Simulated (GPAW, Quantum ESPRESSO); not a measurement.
# Near-edge structure at the C K edge of TaC (Fm-3m), part 2 of 2

Aim: the C K edge of TaC (Fm-3m) by two routes, a Lanczos recursion (XSpectra) and a sum over empty bands (GPAW), to see which features are robust.

Quantum ESPRESSO 7.5 and GPAW 26.7.0; core-hole supercells, plane-wave PAW PBE.

So far. Step 10 (The field without a hole (GPAW)): The mesh shows no gap, so the system is treated as a metal and the core electron is put at the Fermi level (neutral cell). Step 11 (Spectrum without a core hole, C atom 2 (GPAW)): Main maxima below 24 eV (height): 3.5 eV (1.55), 10.0 eV (1.67) and 12.5 eV (1.97). 

The database entry behind the starting cell differs from later determinations by our own check (0.1 to 0.3 % short, probably kX units), so it need not match the best structure at ambient conditions.

### 13. Spectrum with XCH, C atom 2 (GPAW)

The holes are 5.4 Å apart. The excited electron is kept in the cell, where it fills the lowest empty states and screens the hole. After the field has converged, empty bands are computed with the density fixed and the dipole matrix elements are summed.

Input file xas.py:

```python
import numpy as np
from ase import Atoms
from ase.parallel import parprint, paropen
from gpaw import GPAW, PW, FermiDirac, Mixer, MixerDif, setup_paths
from gpaw.test import gen
setup_paths.insert(0, '.')
gen('C', name='fch1s', xcname='PBE', corehole=(1, 0, 1), write_xml=True)
from gpaw.mpi import world
world.barrier()

atoms = Atoms('Ta6C6',
    cell=[[2.223, 4.446, 2.223],
     [4.446, -2.223, -2.223],
     [-2.223, 4.446, -2.223]],
    scaled_positions=[[0, 0, 0],
     [0.5, 0.33333333, 0.16666667],
     [0, 0.66666667, 0.33333333],
     [0, 0.33333333, 0.66666667],
     [0.5, 0.66666667, 0.83333333],
     [0.5, 0, 0.5],
     [0.75, 0, 0.75],
     [0.25, 0.33333333, 0.91666667],
     [0.75, 0.66666667, 0.08333333],
     [0.75, 0.33333333, 0.41666667],
     [0.25, 0.66666667, 0.58333333],
     [0.25, 0, 0.25]],
    pbc=True)
atoms.calc = calc = GPAW(legacy_gpaw=True, mode=PW(500, force_complex_dtype=True), xc='PBE', setups={6: 'fch1s'},
    kpts={'size': (4, 5, 5), 'gamma': True}, occupations=FermiDirac(0.1),
    charge=-1, mixer=Mixer(0.1, 5, 50), maxiter=150,
    convergence={'density': 0.0001, 'eigenstates': 1e-6}, txt='scf.txt')
energy = atoms.get_potential_energy() + calc.get_reference_energy()
ef = calc.get_fermi_level()
out = dict(energy=energy, fermi=ef, forces=atoms.get_forces().tolist())
parprint(f'all-electron energy {energy:.4f} eV, Fermi level {ef:.4f} eV')
ev = np.array([[calc.get_eigenvalues(k, s) for k in range(len(calc.get_ibz_k_points()))] for s in range(calc.get_number_of_spins())])
out['homo'], out['lumo'], out['counts'] = ev[ev < ef].max(), ev[ev > ef].min(), sorted(set((ev < ef).sum((0, 2)).tolist()))
out['filled'] = (ev[:, 0] < ef).sum(1).tolist()

from ase.units import Ha
from gpaw.xas import dipole_matrix_elements
nb = int(calc.get_number_of_electrons() / 2) + 111
top, nb = nb, nb + 8 + nb // 12
nscf = calc.fixed_density(kpts={'size': (6, 6, 6), 'gamma': True}, nbands=nb,
    convergence={'bands': top, 'eigenstates': 5e-3}, maxiter=60, txt='nscf.txt')
cell = atoms.cell.array
ops = [cell.T @ U.T @ np.linalg.inv(cell.T) for U in nscf.wfs.kd.symmetry.op_scc]
E = np.arange(-6, 34, 0.1)
fwhm = np.interp(E, [4, 25], [0.9, 3.5])
Y, X, zero, highest = 0, 0, 1e9, 1e9
for spin in range(nscf.get_number_of_spins()):
    wfs = nscf.wfs
    mine = wfs.bd.get_slice()  # this rank's bands
    A = dipole_matrix_elements(wfs.setups[6])
    eps = np.zeros((wfs.kd.nibzkpts, nb))
    d = np.zeros((3, A.shape[1], wfs.kd.nibzkpts, nb), complex)
    for kpt in wfs.kpt_u:
        if kpt.s == spin and 6 in kpt.P_ani:
            eps[kpt.k, mine] = kpt.eps_n * Ha
            d[:, :, kpt.k, mine] = (kpt.weight * wfs.nspins / 2) ** 0.5 * np.inner(A, kpt.P_ani[6])
    world.sum(eps)
    world.sum(d)
    T = np.einsum('amkn,bmkn->abkn', d, d.conj()).real
    T = sum(np.einsum('ai,ijkn,bj->abkn', R, T, R) for R in ops) / len(ops)
    empty = eps > ef
    zero, highest = min(zero, eps[empty].min()), min(highest, eps[:, top - 1].min())
    lines = [(eps, T, empty)] if spin == 0 else lines + [(eps, T, empty)]
for eps, T, empty in lines:
    f = np.einsum('aakn->akn', T).reshape(3, -1)
    x = eps.ravel() - zero
    w = np.interp(x, E, fwhm) / 2.35482
    g = np.exp(-0.5 * ((E[:, None] - x) / w) ** 2) / (w * (2 * np.pi) ** 0.5)
    Y = Y + (f * empty.ravel()) @ g.T
    X = X + (f * ~empty.ravel()) @ g.T
out.update(E=E.round(2).tolist(), xas=Y.tolist(), xes=X.tolist(), zero=zero, valid=highest - zero, nk=len(eps), nb=nb)
for i in range(0, len(E), 10):
    parprint(f'{E[i]:7.2f}', *(f'{v:10.3e}' for v in Y[:, i]))
import json
with paropen('out.json', 'w') as f:
    json.dump(out, f)
```

Started as:

```bash
$ OMP_NUM_THREADS=1 mpirun -n 4 gpaw python xas.py
```

The C K spectrum, C atom 2, excited-electron core hole (neutral cell) (energy from the lowest empty level; intensity scaled to a mean of 1 over the first 20 eV):

| E (eV) | intensity |
| --- | --- |
| -2.00 | 0.00 |
| -1.25 | 0.00 |
| -0.50 | 0.10 |
| 0.25 | 0.76 |
| 1.00 | 1.13 |
| 1.75 | 1.33 |
| 2.50 | 1.73 |
| 3.25 | 1.68 |
| 4.00 | 0.94 |
| 4.75 | 0.73 |
| 5.50 | 0.83 |
| 6.25 | 0.99 |
| 7.00 | 1.26 |
| 7.75 | 1.54 |
| 8.50 | 1.86 |
| 9.25 | 1.90 |
| 10.00 | 1.53 |
| 10.75 | 1.44 |
| 11.50 | 1.49 |
| 12.25 | 1.25 |
| 13.00 | 0.93 |
| 13.75 | 0.67 |
| 14.50 | 0.50 |
| 15.25 | 0.43 |
| 16.00 | 0.44 |
| 16.75 | 0.41 |
| 17.50 | 0.31 |
| 18.25 | 0.22 |
| 19.00 | 0.20 |
| 19.75 | 0.25 |
| 20.50 | 0.30 |
| 21.25 | 0.32 |
| 22.00 | 0.31 |
| 22.75 | 0.33 |
| 23.50 | 0.39 |
| 24.25 | 0.48 |
| 25.00 | 0.56 |
| 25.75 | 0.63 |
| 26.50 | 0.73 |
| 27.25 | 0.88 |
| 28.00 | 1.07 |
| 28.75 | 1.21 |
| 29.50 | 1.25 |
| 30.25 | 1.15 |
| 31.00 | 0.96 |
| 31.75 | 0.75 |

Main maxima below 24 eV (height): 2.9 eV (1.83), 8.9 eV (1.95) and 11.3 eV (1.50). 

The total-energy difference is 289.33 eV. With the free-atom term of -6.71 eV for this edge, the photon energy is 282.62 eV.

### 14. The two programs side by side

The line shapes differ (Lorentzian half width 0.4 eV up to 4 eV, rising linearly to 1.75 eV at 25 eV (not a setting of the program: the run's 0.4 eV curve was folded afterwards with a further Lorentzian above 4 eV), against Gaussian full width 0.9 eV up to 4 eV, rising linearly to 3.5 eV at 25 eV), so both get a further Gaussian of 1.5 eV full width before they are compared; the Lorentzian tails remain.

| E (eV) | XSpectra | GPAW |
| --- | --- | --- |
| -2.00 | 0.10 | 0.00 |
| -1.25 | 0.17 | 0.05 |
| -0.50 | 0.37 | 0.26 |
| 0.25 | 0.71 | 0.68 |
| 1.00 | 1.04 | 1.08 |
| 1.75 | 1.30 | 1.37 |
| 2.50 | 1.48 | 1.58 |
| 3.25 | 1.44 | 1.48 |
| 4.00 | 1.20 | 1.09 |
| 4.75 | 1.02 | 0.84 |
| 5.50 | 1.01 | 0.86 |
| 6.25 | 1.12 | 1.02 |
| 7.00 | 1.30 | 1.26 |
| 7.75 | 1.48 | 1.54 |
| 8.50 | 1.63 | 1.76 |
| 9.25 | 1.63 | 1.78 |
| 10.00 | 1.50 | 1.60 |
| 10.75 | 1.39 | 1.48 |
| 11.50 | 1.28 | 1.41 |
| 12.25 | 1.11 | 1.22 |
| 13.00 | 0.91 | 0.95 |
| 13.75 | 0.73 | 0.70 |
| 14.50 | 0.60 | 0.53 |
| 15.25 | 0.53 | 0.46 |
| 16.00 | 0.48 | 0.43 |
| 16.75 | 0.43 | 0.39 |
| 17.50 | 0.37 | 0.31 |
| 18.25 | 0.33 | 0.24 |
| 19.00 | 0.32 | 0.22 |
| 19.75 | 0.34 | 0.25 |
| 20.50 | 0.36 | 0.29 |
| 21.25 | 0.37 | 0.31 |
| 22.00 | 0.38 | 0.32 |
| 22.75 | 0.40 | 0.35 |
| 23.50 | 0.45 | 0.40 |
| 24.25 | 0.51 | 0.48 |
| 25.00 | 0.57 | 0.56 |
| 25.75 | 0.62 | 0.64 |
| 26.50 | 0.69 | 0.75 |
| 27.25 | 0.78 | 0.89 |
| 28.00 | 0.85 | 1.05 |
| 28.75 | 0.89 | 1.17 |
| 29.50 | 0.86 | 1.20 |
| 30.25 | 0.79 | 1.12 |
| 31.00 | 0.69 | 0.95 |
| 31.75 | 0.59 | 0.76 |

```
                                                                          XSpectra        GPAW
                                                k mesh of the spectrum       6×7×7       6×6×6
                                                           cutoff (eV)         585         500
highest intensity below 16 eV after the common broadening, eV (height)  9.0 (1.65)  8.9 (1.80)
                                    zero, corrected photon energy (eV)       282.6       282.6
                                     core time, hole field and spectrum      33 min           -
```

### 15. With and without the hole

XSpectra's curves. Both curves are counted from their own zero, so only the shift of weight within the empty states shows.

```csv
E (eV),no hole,XCH
-2.0,0.05,0.07
-1.0,0.10,0.14
0.0,0.43,0.55
1.0,0.69,1.07
2.0,0.89,1.38
3.0,1.08,1.61
4.0,1.22,1.04
5.0,0.75,0.89
6.0,0.75,0.99
7.0,0.80,1.29
8.0,1.06,1.56
9.0,1.07,2.03
10.0,1.93,1.46
11.0,1.36,1.58
12.0,2.00,1.30
13.0,2.01,0.97
14.0,1.39,0.62
15.0,0.74,0.44
16.0,0.65,0.54
17.0,0.77,0.42
18.0,0.41,0.19
19.0,0.20,0.19
20.0,0.36,0.39
21.0,0.42,0.38
22.0,0.31,0.27
23.0,0.24,0.25
24.0,0.32,0.58
25.0,0.68,0.66
26.0,0.40,0.48
27.0,0.48,0.89
28.0,0.81,1.12
29.0,1.11,1.47
30.0,1.46,1.12
31.0,1.40,0.70
32.0,0.88,0.48
```

With each curve scaled to its own mean, the area from −2 to 6 eV with the hole is 7.1 against 5.5, and the centre of weight from −1 to 20 eV moves by -1.5 eV: the hole pulls the absorber's empty states down.

### 16. Outcome

- absorber and edge: C K, atom 2 of the ground-state input (counted from 1)
- surroundings: 6 Ta at 2.22 Å (octahedral, site symmetry m-3m)
- highest intensity below 16 eV (XSpectra, narrow line): 9.1 eV above the zero, height 2.05
- photon energy of the zero, with the added terms: 282.6 eV (raw 289.3 eV; uncertain by a few eV)

In words: The two programs agree closely: 9 % r.m.s. remains over the first 14 eV after a relative shift of 0.0 eV, and their photon-energy zeros differ by 0.0 eV. In XSpectra the C K edge of atom 2, with 6 Ta at 2.22 Å (octahedral, site symmetry m-3m), has its highest intensity of the first 16 eV at 9.1 eV above the zero, near 292 eV in photon energy (uncertain by a few eV), 2.0 times the mean level of the first 20 eV (Lorentzian half width 0.4 eV). In XSpectra: With each curve scaled to its own mean, the area from −2 to 6 eV with the hole is 7.1 against 5.5, and the centre of weight from −1 to 20 eV moves by -1.5 eV: the hole pulls the absorber's empty states down. In GPAW: With each curve scaled to its own mean, the area from −2 to 6 eV with the hole is 7.0 against 5.6, and the centre of weight from −1 to 20 eV moves by -1.4 eV: the hole pulls the absorber's empty states down. 3 further runs of this session are left out of this account as redundant. The holes are only 5.4 Å apart, so the shape is probably not converged with cell size; no larger cell was run here. The structure is a published determination, not relaxed.

[Logs are printed without paths, hosts, clocks, repeated set-up lines and the standing remarks that a program may print on its own settings, such as how far it seeks lower states.]

[Hosts, paths, dates, database ids (printed as entryN), source tags and the programs' standing remarks are cut or masked in the printed files.]

[Lists of maxima count a maximum above −3 eV only where it reaches 4 % of the highest in the window and stands out from its surroundings by 2 % of it (1.5 % where it reaches 55 %); shoulders and weaker maxima are passed over, and of the rest the first, up to two pre-edge ones and the few strongest are named.]
